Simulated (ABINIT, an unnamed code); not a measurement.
# SiC (F-43m): bands and cutoff in G0W0 with ABINIT, part 2 of 2

Aim: raise bands and screening cutoff together for SiC (F-43m) and follow gap.

ABINIT 10.8.3.22 (patched build); PBE and many-body steps on it, plane waves. Known limits of the many-body steps: not at the basis limit.

So far. Step 3 (Screening, 6×6×6 mesh, 12 bands, screening to 76.2 eV): Local fields lower ε∞ by 6 %. Step 4 (12 bands, 76.2 eV): The gap on the mesh goes from 1.36 eV to 1.81 eV, a correction of +0.45 eV.

### Step 6. 29 bands, 141.5 eV

This step: G0W0 on PBE, plane waves, norm-conserving pseudopotentials.

Input file run.abi:

```
acell 3*1.0 Angstrom
rprim 
  -0.000000000000 2.179000000000 2.179000000000
  2.179000000000 -0.000000000000 2.179000000000
  2.179000000000 2.179000000000 -0.000000000000
ntypat 2
znucl 14 6
natom 2
typat 1 2
xred 
  0.000000000000 0.000000000000 0.000000000000
  0.250000000000 0.250000000000 0.250000000000
pp_dirpath "pseudos"
pseudos "Si.upf, C.upf"
ecut 37
ngkpt 6 6 6
nshiftk 1
shiftk 0 0 0
kptopt 1
chksymbreak 0
istwfk *1
occopt 1
irdwfk 1
optdriver 4
nband 29
gwcalctyp 0
ecutsigx 37
symsigma 1
nkptgw 2
kptgw 
  0.0000000000 0.0000000000 0.0000000000
  0.5000000000 0.5000000000 0.0000000000
bdgw 
  2 8
  3 6
ecuteps 5.2
irdscr 1
ppmodel 1
indata_prefix "in"
outdata_prefix "out"
tmpdata_prefix "tmp"
```

Command:

```bash
$ abinit run.abi > log
```

Numbers of over 12 decimals in the logs are rounded to 6 here.

Log:

```text
.Version 10.8.3.22 of ABINIT. v10.8.2 released Aug 2026.

 Symmetries : space group F-4 3 m (#216); Bravais cF (face-center cubic)
[... echo of the input left out ...]
== DATASET  1 ==================================================================
-   mpi_nproc: 1, omp_nthreads: -1 (-1 if OMP is not activated)

--- !DatasetInfo
iteration_state: {dtset: 1, }
dimensions: {natom: 2, nkpt: 16, mband: 29, nsppol: 1, nspinor: 1, nspden: 1, mpw: 1524, }
cutoff_energies: {ecut:  37.0, pawecutdg:  -1.0, }
electrons: {nelect:   8.00000000E+00, charge:   0.00000000E+00, occopt:   1.00000000E+00, tsmear:   1.00000000E-02, }

 SIGMA: Calculation of the GW corrections

 Based on a program developped by R.W. Godby, V. Olevano, G. Onida, and L. Reining.
 Incorporated in ABINIT by V. Olevano, G.-M. Rignanese, and M. Torrent.
.Using double precision arithmetic ; gwpc =  8

[... cell and pseudopotentials left out ...]
--------------------------------------------------------------------------------

 ==== K-mesh for the wavefunctions ====
 Number of points in the irreducible wedge :    16
[... list of points left out ...]
 Together with 24 symmetry operations and time-reversal symmetry
 yields   216 points in the full Brillouin Zone.

 ==== Q-mesh for screening function ====
 Number of points in the irreducible wedge :    16
[... list of points left out ...]
 Together with 24 symmetry operations and time-reversal symmetry
 yields   216 points in the full Brillouin Zone.

 vcoul_init : cutoff-mode = AUXILIARY_FUNCTION
 q-points for optical limit:   1
     1)      0.000010    0.000020    0.000030
 setmesh: FFT mesh size selected  =    32x   32x   32
          total number of points  =        32768

 Number of electrons calculated from density =    8.0000; Expected =    8.0000
[...]
number of omega for Sigma on real axis              0
 max omega for Sigma on real axis  [eV]           0.00
 zcut for avoiding poles [eV]                     0.10

 EPSILON^-1 parameters (SCR file):
 dimension of the eps^-1 matrix on file             65
 dimension of the eps^-1 matrix used                65
 number of plane-waves for wavefunctions          1459
 number of bands                                    29
 number of q-points in IBZ                          16
 number of frequencies                               2
 number of real frequencies                          1
 number of imag frequencies                          1

 matrix elements of self-energy operator (all in [eV])

 Perturbative Calculation

--- !SelfEnergy_ee
iteration_state: {dtset: 1, }
kpoint     : [   0.000,    0.000,    0.000, ]
spin       : 1
KS_gap     :    6.223
QP_gap     :    7.114
Delta_QP_KS:    0.891
data: !SigmaeeData |
     Band     E0 <VxcDFT>   SigX SigC(E0)      Z dSigC/dE  Sig(E)    E-E0       E
        2   6.835 -14.930 -17.579   2.518   0.797  -0.255 -15.035  -0.105   6.730
        3   6.835 -14.930 -17.579   2.518   0.797  -0.255 -15.035  -0.105   6.730
        4   6.835 -14.930 -17.579   2.518   0.797  -0.255 -15.035  -0.105   6.730
[...]
--- !SelfEnergy_ee
iteration_state: {dtset: 1, }
kpoint     : [   0.500,    0.500,    0.000, ]
spin       : 1
KS_gap     :    4.553
QP_gap     :    5.500
Delta_QP_KS:    0.947
data: !SigmaeeData |
     Band     E0 <VxcDFT>   SigX SigC(E0)      Z dSigC/dE  Sig(E)    E-E0       E
[...]
5   8.196 -10.505  -6.372  -3.603   0.822  -0.216 -10.069   0.436   8.632
        6  11.168 -10.770  -5.961  -4.031   0.825  -0.212 -10.129   0.641  11.810

== END DATASET(S) ==============================================================
================================================================================

 -outvars: echo values of variables after computation  --------
           etotal      0.0000000000E+00
            nband          29
             nkpt          16
          spgroup         216
 [... the other variables as echoed above ...]

 Calculation completed.
```

This step gave:

- G0W0 gap on the points computed: 1.902 eV
- starting gap on the mesh: 1.361 eV
- k of the valence top: 0, 0, 0
- k of the conduction bottom: 0.5, 0.5, 0
- Z at the valence top: 0.797
- Z at the conduction bottom: 0.822
- least direct G0W0 gap on the computed points: 5.5 eV

Against G0W0 in ABINIT (6×6×6 mesh, 12 bands, screening to 76.2 eV, Godby-Needs plasmon pole), the gap moves by +0.090 eV.

### Step 7. Screening, 6×6×6 mesh, 65 bands, screening to 217.7 eV

This step: RPA screening on PBE, plane waves, norm-conserving pseudopotentials.

Edit run.abi of step 6 so:

```diff
@@ -23,17 +23,8 @@
 irdwfk 1
-optdriver 4
-nband 29
-gwcalctyp 0
-ecutsigx 37
-symsigma 1
-nkptgw 2
-kptgw 
-  0.0000000000 0.0000000000 0.0000000000
-  0.5000000000 0.5000000000 0.0000000000
-bdgw 
-  2 8
-  3 6
-ecuteps 5.2
-irdscr 1
-ppmodel 1
+optdriver 3
+nband 65
+ecuteps 8
+inclvkb 2
+awtr 1
+symchi 1
 indata_prefix "in"
```

Command:

```bash
$ abinit run.abi > log
```

Log:

```text
.Version 10.8.3.22 of ABINIT. v10.8.2 released Aug 2026.

 Symmetries : space group F-4 3 m (#216); Bravais cF (face-center cubic)
[... echo of the input left out ...]
== DATASET  1 ==================================================================
-   mpi_nproc: 1, omp_nthreads: -1 (-1 if OMP is not activated)

--- !DatasetInfo
iteration_state: {dtset: 1, }
dimensions: {natom: 2, nkpt: 16, mband: 65, nsppol: 1, nspinor: 1, nspden: 1, mpw: 1524, }
cutoff_energies: {ecut:  37.0, pawecutdg:  -1.0, }
[...]
--------------------------------------------------------------------------------
[... chi0 elements left out ...]
 For q-point:  0.000010 0.000020 0.000030
  dielectric constant =   7.0799
  dielectric constant without local fields =   7.7444

  Average fulfillment of the sum rule on Im[epsilon] for q-point    1 :     84.48  [%]
[... wings left out ...]
  q-point number  2        q = ( 0.166667, 0.000000, 0.000000) [r.l.u.]
--------------------------------------------------------------------------------
[... chi0 elements left out ...]
  Average fulfillment of the sum rule on Im[epsilon] for q-point    2 :     93.62  [%]

 [... 14 further q-points ...]
```

This step gave:

```yaml
eps_infinity_with_local_fields_on_this_mesh_along_the_program_s_q_direction: 7.080
the_same_without_local_fields: 7.744
plasma_frequency: 23.09 eV
plane_waves_in_the_screening_matrix: 169
```

### Step 8. 65 bands, 217.7 eV

This step: G0W0 on PBE, plane waves, norm-conserving pseudopotentials.

Edit run.abi of step 7 so:

```diff
@@ -23,8 +23,17 @@
 irdwfk 1
-optdriver 3
+optdriver 4
 nband 65
+gwcalctyp 0
+ecutsigx 37
+symsigma 1
+nkptgw 2
+kptgw 
+  0.0000000000 0.0000000000 0.0000000000
+  0.5000000000 0.5000000000 0.0000000000
+bdgw 
+  2 8
+  3 6
 ecuteps 8
-inclvkb 2
-awtr 1
-symchi 1
+irdscr 1
+ppmodel 1
 indata_prefix "in"
```

Command:

```bash
$ abinit run.abi > log
```

Log:

```text
.Version 10.8.3.22 of ABINIT. v10.8.2 released Aug 2026.

 Symmetries : space group F-4 3 m (#216); Bravais cF (face-center cubic)
[... echo of the input left out ...]
== DATASET  1 ==================================================================
-   mpi_nproc: 1, omp_nthreads: -1 (-1 if OMP is not activated)

--- !DatasetInfo
iteration_state: {dtset: 1, }
dimensions: {natom: 2, nkpt: 16, mband: 65, nsppol: 1, nspinor: 1, nspden: 1, mpw: 1524, }
cutoff_energies: {ecut:  37.0, pawecutdg:  -1.0, }
[...]
Band     E0 <VxcDFT>   SigX SigC(E0)      Z dSigC/dE  Sig(E)    E-E0       E
[...]
5   8.196 -10.505  -6.372  -3.884   0.820  -0.219 -10.301   0.205   8.401
        6  11.168 -10.770  -5.961  -4.344   0.823  -0.216 -10.387   0.382  11.551

== END DATASET(S) ==============================================================
================================================================================

 -outvars: echo values of variables after computation  --------
           etotal      0.0000000000E+00
            nband          65
             nkpt          16
          spgroup         216
 [... the other variables as echoed above ...]

 Calculation completed.
```

This step gave:

- G0W0 gap on the points computed: 2.037 eV
- starting gap on the mesh: 1.361 eV
- k of the valence top: 0, 0, 0
- k of the conduction bottom: 0.5, 0.5, 0
- least direct G0W0 gap on the computed points: 5.563 eV

Against G0W0 in ABINIT (6×6×6 mesh, 29 bands, screening to 141.5 eV, Godby-Needs plasmon pole), the gap moves by +0.135 eV.

### Step 9. The runs together

| run | mesh | bands | screening cutoff (eV) | DFT gap (eV) | gap on the mesh (eV) | direct (eV) | ε∞ used |
| --- | --- | --- | --- | --- | --- | --- | --- |
| 12 bands, 76.2 eV | 6×6×6 | 12 | 76.2 | 1.361 | 1.812 | 5.534 | 7.21 |
| 29 bands, 141.5 eV | 6×6×6 | 29 | 141.5 | 1.361 | 1.902 | 5.500 | 7.09 |
| 65 bands, 217.7 eV | 6×6×6 | 65 | 217.7 | 1.361 | 2.037 | 5.563 | 7.08 |

### Step 10. Outcome

| Quantity | Value |
| --- | --- |
| 12 bands, 76.2 eV | 1.812 eV |
| 29 bands, 141.5 eV | 1.902 eV |
| 65 bands, 217.7 eV | 2.037 eV |
| known limits | not at the basis limit |

What this shows: From the first rung to the last the gap moves by +0.22 eV. The steps are not yet shrinking, so no limit is drawn. In the G0W0 runs levels were corrected at 2 k points alone, so a gap called «on the mesh» is the least over those, and an edge elsewhere would be missed.

[Paths, hosts, dates, memory and timing lines, banners, echoed tables and standing remarks are left out of the program output.]

[Logs are printed without paths, hosts, clocks, repeated set-up lines and the standing remarks that a program may print on its own settings, such as how far it seeks lower states.]

[Runs of the session that timed out or met a known fault of the program may be left out.]

[Hosts, paths, dates, database ids (printed as entryN), source tags and the programs' standing remarks are cut or masked in the printed files.]

[G0W0 gaps are taken among the corrected bands and points alone; a level outside them can change the order at an edge.]

[Where the unnamed code stands beside ABINIT at settings called matched, ABINIT's density can come from a denser mesh and the files from another edition; pairs whose starting gaps differed by over 0.03 eV were left out, so agreement reads better than it is.]
